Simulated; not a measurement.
# The self-interstitial O_i (4-fold void) in ThSiO4 (I4_1/amd) at charge −1, part 3 of 3

Wanted: the geometry of O_i (4-fold void) at charge −1 in ThSiO4 (I4_1/amd), and the states that it brings. We take a cell of 48 host atoms with 1 O put in.

Plane-wave PAW DFT, PBEsol; relaxation and single points of a defect supercell at fixed charge in a uniform background.

So far. Step 3 (Single point on the relaxed structure): Under PBEsol at one point at (¼, ¼, ¼), the highest filled state is spin up, spread over 3 of 49 atoms, and the lowest empty one, 1.46 eV above it, is spin down, spread over 3 of 49 atoms.

### Step 5. A variation

Level of this step: plane-wave DFT, PBEsol; single point of a charged defect supercell on the structure relaxed with PBEsol, settings changed.

A result that moves with a numerical setting isn't converged in it, so settings are changed against the first run's last step.

The input, qm1_M1.try2/input.yaml:

```yaml
crystal:
  lattice:
    - [0.0, 7.12975487, 6.30160584]
    - [7.12975487, 0.0, 6.30160584]
    - [7.12975487, 7.12975487, 0.0]
  atoms:
    - { symbol: Th, position: [-0.0014895, -0.00171823, 0.497784] }
    - { symbol: Th, position: [0.25345235, 0.24108884, 0.75322229] }
    - { symbol: Th, position: [0.49949904, 0.50733072, -0.01147971] }
[... 2 atom lines left out ...]
    - { symbol: Th, position: [0.38111995, 0.8709057, 0.62530268] }
[... 4 atom lines left out ...]
    - { symbol: Si, position: [0.50068259, 0.49444816, 0.50140767] }
    - { symbol: Si, position: [0.73004217, 0.75667784, 0.73937886] }
[... 3 atom lines left out ...]
    - { symbol: Si, position: [0.87778923, 0.36498281, 0.63019499] }
[... 1 atom line left out ...]
    - { symbol: O, position: [0.4934665, 0.66918851, 0.50234492] }
[... 5 atom lines left out ...]
    - { symbol: O, position: [0.87426094, 0.53357041, 0.45462539] }
[... 1 atom line left out ...]
    - { symbol: O, position: [0.29368172, 0.61782917, 0.87833829] }
[... 8 atom lines left out ...]
    - { symbol: O, position: [0.50431827, 0.82023134, 0.81458809] }
[... 3 atom lines left out ...]
    - { symbol: O, position: [0.71127326, 0.35552496, 0.80875211] }
[... 7 atom lines left out ...]
    - { symbol: O, position: [0.50761285, 0.32274721, 0.67353795] }
[... 1 atom line left out ...]
    - { symbol: O, position: [0.64298155, 0.68127704, 0.67608477] }
  host:
    repeats: [1, 1, 1]
    atoms:
      - { symbol: Th, position: [0.0, 0.0, 0.5] }
      - { symbol: Th, position: [0.25, 0.25, 0.75] }
      # ... 46 more atoms of the perfect host
total_charge: -1
basis:
  ecutwfc: "200 eV"
  xc_grid: 2
hamiltonian:
  xc: pbesol
kpoints:
  mp_grid: { grid: [1, 1, 1], shift: [0.25, 0.25, 0.25] }
magnetization:
  spin_polarized: true
  initial_magnetization: 1
  spin_locking: { lock_magnetization: hard }
scf:
  occupations: { method: fixed }
  max_iter: 60
output:
  forces: true
  eigenvalues: true
  charged_corrections:
    epsilon: [3.7, 3.7, 3.93]
    static_epsilon: [13.47, 13.47, 11.97]
    defect_position: [0.5367, 0.5883, 0.7133]
```

On the command line:

```console
> dft run input.yaml --threads 4 --pin off --max-ram 7536MiB --backend cpu --events-out ev --progress --plain --runs-dir out
```

Numbers of over 12 decimals in the logs are rounded to 6 here.

The program printed:

```text
[...]
Warning: basis.ecutwfc = 200 eV is below the records' recommended 420 eV, and the density's cutoff is lower with it unless basis.ecutrho_ratio is high enough to keep the records' density cutoff: compare with a run at a higher cutoff
[...]
Crystal: 49 atoms, lattice volume = 640.664 Å³
Basis set: ecut = 200 eV, 4099 PW (Γ), exchange–correlation on 90×90×96 points (8 copies of the dense FFT grid, shifted against one another)
Bands: 213, of which v1, the nominal top of the filled ones, is band 164 counted from 1 (163 counted from 0)
Symmetry: 1 space group operations
[...]
k-points: 1
[...]
Starting moments: Σ|m| = 1 μB on 49 of 49 sites
[...]
SCF iter   1: F=—  HF=-127786.244362 eV  |F-HF|=—  |Δ(HF+E_count)|=         —  Δρ=7.55e-2 (↑7.36e-2 ↓7.55e-2)  dr2=6.91e1  dr2_m=4.85e-1  M=1.000 μB ∫|m|=1.154 μB  β_m=0.30  ethr=3.10e-3  ⟨swp⟩=4.0  Hψ=1422  notcnv=0  defer=90
[...]
SCF iter  12: F=-127765.265091 eV  HF=-127765.265091 eV  |F-HF|=1.23e-8  |Δ(HF+E_count)|=   5.90e-8  Δρ=8.00e-7 (↑8.00e-7 ↓7.96e-7)  dr2=1.72e-8  dr2_m=2.14e-10  M=1.000 μB ∫|m|=1.251 μB  ethr=3.06e-11  ⟨swp⟩=17.0  Hψ=2789  notcnv=0
SCF 1 converged in 12 iterations: F = -127765.265091 eV  dr2 = 1.72e-8
[...]
SCF converged after 12 iterations
Stability checked in part: among states of this total moment the steps that led to this state did not find it unstable. No probe was made; neither looks for a lower state of another moment (fixed_total_moment; see scf.lower_state_search)
Magnetization: 1.0000 μB (164.0000 up, 163.0000 down)
Absolute magnetization: 1.2520 μB (∫|ρ↑−ρ↓|, with the PAW one-centre terms)
[...]
Per-site moments (μB) at R_I (Å): [(0.000248933, 0.965756), (6.18077688850465e-5, 0.974349), (-0.00275277, 0.961824), [... 46 left out ...]
Free energy (F): -127765.265091 eV
[...]
Internal energy: -127765.265091 eV  (E = F + TS)
E sigma→0 (E₀):  -127765.265091 eV
Fermi energy:    9.264656 (↑ 9.264656, ↓ 8.403571) eV
[...]
--- Forces (eV/Å), atoms counted from 1 ---
  atom   1  Th    -0.08482237     0.11070786    -0.37859470
  atom   2  Th    -0.05555787    -0.12159978     0.00315867
  atom   3  Th    -0.09574838     0.43820415     0.15100412
  [... 2 atoms left out ...]
  atom   6  Th     0.02625320    -0.00955427     0.07158925
  [... 4 atoms left out ...]
  atom  11  Si     0.02629948    -0.02645499     0.01149068
  [... 6 atoms left out ...]
  atom  18  O      0.50712992     0.14568849     0.95338805
  [... 5 atoms left out ...]
  atom  24  O      0.07754826    -0.62654411     0.83773014
  [... 1 atom left out ...]
  atom  26  O      0.14741313     0.59310525     1.04069411
  [... 8 atoms left out ...]
  atom  35  O     -0.19231707    -0.58196249    -0.53566454
  [... 3 atoms left out ...]
  atom  39  O      0.35089095    -0.07955421    -0.99760367
  [... 7 atoms left out ...]
  atom  47  O     -0.03730716     0.60488338    -0.93693645
  [... 1 atom left out ...]
  atom  49  O      0.19614419    -0.58301831    -0.51304043
  max |Σ_I F_I| component: 3.16e-4 eV/Å
[...]
--- Band table (eV) ---
[...]
```

Run time: 11 s. Hardware: 4 threads of Arm Neoverse V1, shared host; peak memory 0.83 GiB; 44 s of CPU time.

Reading the cycles: dr2 is the Hartree energy of the density residual (eV), the measure of convergence; HF is the Harris–Foulkes estimate of the energy, which meets the free energy F at convergence.

The run converged with other settings, drawn as a test and not checked for convergence; the results below rest on the first set.

What was changed: basis.ecutwfc = "200 eV" (was 420).

From the caveats of place-levels on the PBEsol run of this state at one point at (¼, ¼, ¼), each cut to its opening words:

- charge −1 (1 μB): its alignment with the host at atomic sites is doubtful: the mean over the far sites moves by -0.1299 eV from their farther parts to their nearer, more than [...]
- charge −1 (1 μB): its displacements don't fall off away from the defect: farther atoms stand 0.066 Å off the host's places
- charge −1 (1 μB): flagged: stability check not made

### Step 6. Summary of results

| Item | Value |
| --- | --- |
| charge | −1 |
| total moment | 1.00 μB, locked in the input |
| energy gained in the first finished relaxation of this state as set up | 5.69 eV, from the start as set up |
| largest displacement from the places given at the start | 1.40 Å |
| neighbours of O49 | Si 1.78, O 1.98, Th 2.48, O 2.53, Th 2.54, O 2.57 Å |
| correction by place-levels, image charge and alignment (PBEsol) | 0.00 eV |
| highest filled state at the first k-point | spin up, spread over 3 of 49 atoms |
| lowest empty state at the first k-point | 1.46 eV above it, spin down, spread over 3 of 49 atoms |
| largest moment in an atom's sphere | 0.41 μB on O49; 1 other comes within a tenth of that |
| largest contact hyperfine coupling | 31 MHz (29Si, Si12) |

What this shows: At charge −1 the cell relaxes by 5.69 eV from its start (a figure that depends in part on that start) in its first finished relaxation; after the last one (PBEsol) atoms stand up to 1.40 Å from the places given at the start; at the first k-point the highest filled state is spread over 3 of 49 atoms and the lowest empty one lies 1.46 eV above it. place-levels (PBEsol) holds charge −1 at 1 μB, and puts (0/−1) at 2.15 eV and (−1/−2) at 2.48 eV above the valence top, with a gap of 4.98 eV. The energy fell by 5.691 eV from the randomly displaced start; against the sites as typed, O49 ends farthest off, by 1.40 Å, once the mean shift is taken out. O49 ends 1.41 Å from where it was put, so the defect's name tells the start alone. Against a neutral run at the same places, place-levels reads the difference in charge as narrow (1.02 Å where it is widest against the cell, wide from 1.36 Å); the carrier so read can be that of either run. Keep in mind: one k-point off the zone centre stands for the whole zone; PBEsol makes the gap too small and tends to spread out bound carriers; spin–orbit coupling, which can matter with heavy atoms, is left out.

[Logs are printed without paths, hosts, clocks, repeated set-up lines and the standing remarks that a program may print on its own settings, such as how far it seeks lower states.]

[Hosts, paths, dates, database ids (printed as entryN), source tags and the programs' standing remarks are cut or masked in the printed files.]

[A defect's name tells the site on which it was built; relaxed atoms can leave that site.]

[For some hosts the program warned that the k-mesh of the response run may be too coarse for force constants and the static dielectric constant; such warnings are not shown here.]
